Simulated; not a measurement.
**From PBE to G0W0: Bi2Te3 (Tellurobismuthite)**

Wanted: the gap of Bi2Te3 (Tellurobismuthite) with a many-body correction, and the time that it takes.

Main program and level: unnamed code; PBE, then G0W0 on it, plane waves, PAW.

**What was measured.**

- Gap 0.14 eV: indirect optical gap from Tauc plot; FTIR optical absorption; 300 K; ceramic (individual Bi2Te3) (“Metavalently bonded tellurides: the essence of improved thermoelectric performance in elemental Te”, 2024, pmc:11014947).

- Gap 130 meV: fundamental gap, lower end of quoted experimental range; earlier experiments; bulk crystal (quoted in “Bulk Band Structure of Bi2Te3”, 2014, arxiv:1403.3050).

- Gap 175 ± 10 meV: direct gap in the mirror planes; Landau level spectroscopy, quoted from earlier work; film (quoted in “Electronic band structure of Sb2Te3”, 2023, arxiv:2312.07402).

- Gap 145 meV: indirect bulk gap, separation between bulk valence band and bulk conduction band from ARPES; ARPES (He I, 21.2 eV); 300 K; film (10 quintuple layer MBE film, air-exposed for 5 min so that the conduction band is occupied) on BaF2 (111) (“Intrinsic conduction through topological surface states of insulating Bi2Te3 epitaxial thin films”, 2014, arxiv:1410.1356).

- Gap 0.15 eV: experimental band gap, approximate, quoted from earlier work; bulk crystal (quoted in “Free-electron creation at the 60° twin boundary in Bi2Te3”, 2016, pmc:4990697).

This is a selection; 1 further report is not listed.

## (1) Starting point

It takes space group R-3m (No. 166, trigonal). The conventional cell has a = 4.386 Å, b = 4.386 Å, c = 30.497 Å, α = 90.00°, β = 90.00°, γ = 120.00°. Bi has 6 Te at 3.07 to 3.25 Å nearest. Nearest to Te lie 6 Bi at 3.25 Å. Nearest to Te lie 3 Bi at 3.07 Å. Farther neighbours and most contacts between anions are not listed.

The cell and positions come from the Crystallography Open Database and are kept as given unless a step says otherwise. Spin-orbit coupling is left out unless a step names it. The default PAW set here is soft_2. Its files were made with PBE.

## (2) The PBE band structure

Levels along a band path and on the mesh show where this functional puts the band edges.

This step: DFT, PBE, plane waves, PAW.

Contents of input.yaml:

```yaml
crystal:
  lattice:
    - [2.193, 1.2661291403, 10.1656666667]
    - [-2.193, 1.2661291403, 10.1656666667]
    - [0.0, -2.5322582807, 10.1656666667]
  atoms:
    - { symbol: Bi, position: [0.4, 0.4, 0.4] }
    - { symbol: Bi, position: [0.6, 0.6, 0.6] }
    - { symbol: Te, position: [0.0, 0.0, 0.0] }
    - { symbol: Te, position: [0.2095, 0.2095, 0.2095] }
    - { symbol: Te, position: [0.7905, 0.7905, 0.7905] }
kpoints:
  mp_grid: { grid: [6, 6, 6] }
  band_path:
    path:
      - [[0.0, 0.0, 0.0], [0.5, 0.5, 0.5], [0.8229916075148, 0.1770083924852, 0.5]]
      - [[0.5000000000001, -0.177008392485, 0.1770083924853], [0.4999999999978, -2.138200636941e-12, -2.23375863537e-12], [0.0, 0.0, 0.0], [0.3385041962426, -0.3385041962426, 0.0]]
      - [[0.6614958037574, 1.147431983401e-13, 0.3385041962427], [0.5000000000021, 2.209809906517e-12, 0.5000000000022], [0.0, 0.0, 0.0]]
    npoints: 10
hamiltonian:
  xc: pbe
scf:
  occupations: { method: fermi_dirac, width: 0.02 }
  n_extra_bands: 5
output:
  forces: true
  stress: true
  eigenvalues: true
  write_density: true
  write_potential: true
  elf: true
  volumetric_format: npy
```

On the command line:

```
> dft run input.yaml --threads 3 --pin off --max-ram 64512MiB --backend cuda --events-out ev --progress --plain --runs-dir out --devices 1 --max-vram 24GiB  # rebuilt from the run's record
```

Numbers of over 12 decimals in the logs are rounded to 6 here.

What it wrote:

```text
basis.fft_grid_basis auto: the FFT boxes are laid along the combinations [[1, -1, 0], [0, 1, 0], [0, -1, 1]] of the cell's own vectors, 4.386, 10.476 and 4.386 Å long. The dense box has 30×72×30 points. Along the cell's own vectors, as sized, it would have 72×72×72, 5.76 times as many. Of the 12 symmetry operations that the crystal satisfies within crystal.symmetry.tolerance (time reversal apart; of a slab, those tha [...]
scf.n_extra_bands = 5 over 39 filled bands (N_el = 78.0): the run solves 44 bands
GPUs: using 1 of 1 available (devices: 1).
Engine: dft, x86_64-unknown-linux-gnu
Pseudopotentials: kind: paw
Pseudopotential: Bi, paw, valence charge 15, recommended cutoff 420 eV (normal), Bi.paw
Pseudopotential: Te, paw, valence charge 16, recommended cutoff 420 eV (normal), Te.paw
Functional definition: PBE
  parameter kappa = 0.804
  parameter beta = 0.066725
  exchange = pbe_x(kappa = kappa, mu = beta*pi^2/3)
  correlation = pbe_c(beta = beta)
device memory: the entry about to start is reckoned to put 2.9 GiB on a device that reports 78.6 GiB free (of which the cap on the GPU budget leaves the run 24.0 GiB)
GPU FFT provider: cuFFT
GPU libraries: cuBLAS 13.8.2, cuFFT 12.4.0, cuSOLVER 12.3.4
Crystal: 5 atoms, lattice volume = 169.357 Å³
Basis set: ecut = 420 eV, 3345 PW (Γ), FFT grids on a1−a2, a2, −a2+a3, exchange–correlation on 60×144×60 points (8 copies of the dense FFT grid, shifted against one another)
Bands: 44, of which v1, the nominal top of the filled ones, is band 39 counted from 1 (38 counted from 0)
Symmetry: 12 space group operations
Space group: R-3m (ITA 166), of the structure as read, at distance tolerance 5.5e-5 Å
k-points: 32 of 216
Non-local potential: Bi, projectors of the file, l = 0: 2, l = 1: 2, l = 2: 2, l = 3: 2
Non-local potential: Te, projectors of the file, l = 0: 2, l = 1: 2, l = 2: 2, l = 3: 2
PAW form: soft (Blöchl's): semilocal exchange-correlation on the pseudo side does not see the compensation charge
PAW one-centre angular grid: Bi, 590 points (default); XC on 64 Gauss nodes
PAW one-centre angular grid: Te, 590 points (default); XC on 64 Gauss nodes
Initial density: superposition of atomic densities (neutral atoms: chi_scale 0, normalization atom), corrected by the library's trained network
Initial wavefunctions: pseudopotential atomic-orbital guess
GPU buffer pool allocated for 64800 grid points (all kernels)
GPU transforms: local potential and band sums: pruned to the plane-wave sphere, on 30×72×30
Functional: x = pbe(κ = 0.804, μ = 0.219515), c = pbe(β = 0.066725)
SCF iter   1: F=—  HF=-45734.110486 eV  |F-HF|=—  |Δ(HF+E_count)|=         —  Δρ=9.92e-4  dr2=2.39e-3  ethr=1.77e-3  ⟨swp⟩=8.5  Hψ=5977  notcnv=0
preconditioner: auto → Resta (q_TF=auto, 2.398 Å⁻¹)  ε∞=5.0  [insulator: Δε(μ)=0.295 eV  Ē_g=7.574 eV  σ=0.020 eV  W_gap=1.00  n_scr=42 (ndim 8)  ℏωp=15.1 eV  f_vac=0.015  D(μ)=0.00/eV (n_scr^D=0)  ε∞_Penn≈5.0]
SCF iter   2: F=—  HF=-45734.108058 eV  |F-HF|=—  |Δ(HF+E_count)|=   2.43e-3  Δρ=5.25e-4  dr2=5.42e-4  ethr=3.07e-6  ⟨swp⟩=3.0  Hψ=3263  notcnv=0
SCF iter   3: F=—  HF=-45734.108427 eV  |F-HF|=—  |Δ(HF+E_count)|=   3.69e-4  Δρ=2.05e-4  dr2=1.11e-4  ethr=6.95e-7  ⟨swp⟩=2.0  Hψ=2176  notcnv=0
SCF iter   4: F=—  HF=-45734.108280 eV  |F-HF|=—  |Δ(HF+E_count)|=   1.47e-4  Δρ=8.15e-5  dr2=1.80e-5  ethr=1.43e-7  ⟨swp⟩=2.0  Hψ=1695  notcnv=0
SCF iter   5: F=—  HF=-45734.108667 eV  |F-HF|=—  |Δ(HF+E_count)|=   3.87e-4  Δρ=3.70e-5  dr2=4.11e-6  ethr=2.31e-8  ⟨swp⟩=2.0  Hψ=1856  notcnv=0
SCF iter   6: F=—  HF=-45734.108669 eV  |F-HF|=—  |Δ(HF+E_count)|=   1.64e-6  Δρ=9.41e-6  dr2=1.77e-7  ethr=5.27e-9  ⟨swp⟩=3.0  Hψ=2671  notcnv=0
SCF iter   7: F=-45734.108669 eV  HF=-45734.108669 eV  |F-HF|=1.02e-8  |Δ(HF+E_count)|=   2.67e-7  Δρ=2.25e-6  dr2=1.21e-8  ethr=1.28e-10  ⟨swp⟩=13.6  Hψ=14930  notcnv=0
SCF 1 converged in 7 iterations: F = -45734.108669 eV  dr2 = 1.21e-8
  greatest PAW one-centre occupation: 0.998 electrons in one spin orbital (limit 2), on the Te atom at site 3 (counted from 0), in its partial waves of l = 2
device memory: the entry about to start is reckoned to put 6.4 GiB on a device that reports 69.3 GiB free (of which the cap on the GPU budget leaves the run 24.0 GiB)
NSCF: frozen V_eff on 73 k-points, pencils in batches of 32, up to order 196
SCF converged after 7 iterations
Free energy (F): -45734.108669 eV
Harris-Foulkes:  -45734.108669 eV  (|F-HF|=1.02e-8)
Internal energy: -45734.108667 eV  (E = F + TS)
E sigma→0 (E₀):  -45734.108668 eV
Entropy (-TS):   -0.000002 eV (-0.000 meV/atom)
Fermi energy:    9.463569 eV
--- Per-component energies (eV) ---
  E_band       = -991.203441
  E_kinetic    = 1144.357257
  E_local      = -6864.285182  (includes V_loc(G=0)·N_el)
  E_nonlocal   = 191.558014
  E_hartree    = 3425.222833
  E_xc         = -676.521135
  E_vxc        = -601.948149  (∫ρ·V_xc dr)
  E_paw        = -35312.415321  (= ΣΔE_a)
  E_vpaw       = -1711.330630  (= ΣTr[D̂ρ^β])
  E_aug_tail   = -0.001460  (compensation charges beyond the density's cutoff)
  E_ewald      = -7642.023672
  E_smearing   = -0.000002  (= −TS)
  E_closure    = 0.000000  (closes the sum)
  Σ components = -45734.108669   (vs F -45734.108669, Δ=0.00e0)
--- Forces (eV/Å), atoms counted from 1 ---
  atom   1  Bi     0.00000000    -0.00000000     0.02504777
  atom   2  Bi     0.00000000     0.00000000    -0.02504777
  atom   3  Te    -0.00000000    -0.00000000    -0.00000000
  atom   4  Te     0.00000000    -0.00000000     0.03813222
  atom   5  Te     0.00000000     0.00000000    -0.03813222
  max |Σ_I F_I| component: 1.39e-17 eV/Å
--- Stress (GPa, compression-positive) ---
        1.960041       0.000000      -0.000000
        0.000000       1.960041       0.000000
       -0.000000       0.000000       1.784027
  P = ⅓ Tr σ = 1.9014 GPa (19.014 kbar)
--- Band table (eV; the first three rows and the last of 32) ---
  k-point 0: bands = [... 35 lower, 7.6100, 8.4485, 8.4485, 9.3176, 9.6095, 9.9686, 9.9686, 11.2879, ... 1 higher]
  k-point 1: bands = [... 35 lower, 7.8743, 8.2304, 8.3334, 8.7676, 10.4825, 10.6847, 10.8197, 11.3400, ... 1 higher]
  k-point 2: bands = [... 35 lower, 6.7631, 7.9077, 8.3818, 8.7047, 10.1797, 10.5791, 11.1348, 12.0572, ... 1 higher]
  k-point 31: bands = [... 35 lower, 7.9047, 8.1573, 8.1573, 8.8751, 10.1606, 10.4508, 10.4508, 10.9608, ... 1 higher]
```

It took 5.6 s on 1 × NVIDIA H100 80GB HBM3 (shared by 3 runs) with 3 threads of AMD EPYC 7R13 (Zen 3), shared host; peak memory 1.1 GiB.

Numbers from this step:

```yaml
pressure: 1.901 GPa
filled_bands: 39
gap: 0.2919 eV
valence_top_at: Γ
conduction_bottom_at: Γ
least_direct_gap: 0.2919 eV
```

Over mesh and path the gap is 0.292 eV, direct, at k = Γ.

The electronic bands at the labelled points (eV, zero at the top of the highest nominally filled band):

| point | band 36 | band 37 | band 38 | band 39 | band 40 | band 41 | band 42 | band 43 |
| --- | --- | --- | --- | --- | --- | --- | --- | --- |
| Γ | -1.71 | -0.87 | -0.87 | 0.00 | 0.29 | 0.65 | 0.65 | 1.97 |
| halfway | -1.56 | -1.00 | -1.00 | -0.27 | 0.60 | 0.85 | 0.85 | 1.86 |
| T | -1.41 | -1.16 | -1.16 | -0.44 | 0.84 | 1.13 | 1.13 | 1.64 |
| halfway | -1.67 | -1.51 | -1.24 | -1.22 | 1.57 | 2.02 | 2.08 | 2.21 |
| H2 | -2.56 | -1.95 | -0.98 | -0.78 | 1.20 | 1.45 | 2.52 | 3.24 |
| jump to H0 | -2.56 | -1.95 | -0.98 | -0.78 | 1.20 | 1.45 | 2.52 | 3.24 |
| halfway | -2.37 | -2.18 | -1.81 | -1.58 | 2.17 | 2.20 | 2.72 | 2.83 |
| L | -2.91 | -2.42 | -0.92 | -0.51 | 0.58 | 1.06 | 2.75 | 2.79 |
| halfway | -2.02 | -0.98 | -0.88 | -0.62 | 1.02 | 1.43 | 1.46 | 2.51 |
| Γ | -1.71 | -0.87 | -0.87 | 0.00 | 0.29 | 0.65 | 0.65 | 1.97 |
| halfway | -2.48 | -0.87 | -0.83 | -0.45 | 0.86 | 1.35 | 1.41 | 2.77 |
| S0 | -2.97 | -1.62 | -1.39 | -0.65 | 1.08 | 2.01 | 2.05 | 3.63 |
| jump to S2 | -2.97 | -1.62 | -1.39 | -0.65 | 1.08 | 2.01 | 2.05 | 3.63 |
| halfway | -3.12 | -0.95 | -0.61 | -0.58 | 0.87 | 0.92 | 1.23 | 3.27 |
| F | -1.99 | -1.82 | -1.55 | -0.96 | 0.85 | 1.52 | 2.05 | 2.65 |
| halfway | -1.81 | -1.36 | -1.29 | -1.28 | 1.56 | 1.73 | 1.99 | 2.39 |
| Γ | -1.71 | -0.87 | -0.87 | 0.00 | 0.29 | 0.65 | 0.65 | 1.97 |

ELF in the ac plane of the conventional cell at fractional y = 0.000, with atoms of Bi and Te within 0.2 Å of it. It is the smooth field of the valence electrons, not physical close to the nuclei.

Ten even steps from '_' (0.02) to '@' (0.60), each cell a mean:
```
++**%%@@##==::::--**%%@@##++
----::::--==++++++==--::::--
____..==**%%@@@@@@%%++::____
==------==**%%%%##++--::--==
==**%%@@%%==..__::**@@@@##++
==++##@@%%++--::==##@@%%**==
----------==++++====--::----
____..--**%%%%@@%%##++::____
========++##%%%%%%**++======
----****++--::::::==++**++--
======++##%%@@@@@@%%**++====
____..::==****##**++--..____
____..--++####%%##**==::____
==++++++**%%%%%%%%##**++++==
--==****==--::::::--++**++--
==----==**%%@@@@%%##++==----
____..--++##%%%%##**==::____
======--====++++====----====
--==##@@@@++--::==##@@%%**--
**##%%%%##--....::++%%@@%%**
::::::--++##@@@@%%**==::::::
____..--**%%@@@@%%##++::____
====------==++++++==------==
==++%%@@%%++::..--**@@@@**==
```
Columns run along a (4.4 Å), rows up along c (30.5 Å), edges of the conventional cell, whose origin can differ from the input's. Atoms in or near the plane, at fractional coordinates: Bi at (0.00, 0.40), Bi at (0.00, 0.60), Te at (0.00, 0.00), Te at (0.00, 0.21), Te at (0.00, 0.79).

Valence density in the ac plane of the conventional cell at fractional y = 0.000, with atoms of Bi and Te within 0.2 Å of it. It is the smooth field of the valence electrons, not physical close to the nuclei.

Ten steps, logarithmic in the rise over the least value, from '0' (0.02 × 1e0 e/Å³) to '9' (7.36 × 1e0 e/Å³), each cell a mean:
```
97532111123468
11111222221111
00012233321000
11111122211111
98632100013479
98532211123468
11111222221111
00011223221000
43222222222234
98742111123589
54322222222234
00001122211000
00001222211000
65422222222346
98742111123589
32212222221223
00011222221000
11111222221111
98642111123479
87532100012468
00011222211000
00012233321000
11111222221111
98632111123479
```
Columns run along a (4.4 Å), rows up along c (30.5 Å), edges of the conventional cell, whose origin can differ from the input's. Atoms in or near the plane, at fractional coordinates: Bi at (0.00, 0.40), Bi at (0.00, 0.60), Te at (0.00, 0.00), Te at (0.00, 0.21), Te at (0.00, 0.79).

(Part 1 of 2 ends here.)

[Paths, hosts, dates, memory and timing lines, banners, echoed tables and standing remarks are left out of the program output.]

[Logs are printed without paths, hosts, clocks, repeated set-up lines and the standing remarks that a program may print on its own settings, such as how far it seeks lower states.]

[Runs of the session that timed out or met a known fault of the program may be left out.]

[Cells called generated may have been cut or substituted from an entry of the Crystallography Open Database or the Materials Project.]

[Hosts, paths, dates, database ids (printed as entryN), source tags and the programs' standing remarks are cut or masked in the printed files.]

[Where an RPA ε∞ is given, it is that of the G0W0 mesh and is not shown converged in it. Names of k-points follow the symmetry that the program found, which can be lower than the space group named. Band edges on a path are those of the sampled points; other points can move an edge, and change direct to indirect where valleys lie close.]

[Hybrid gaps are those of their k-mesh and are not shown converged in it.]
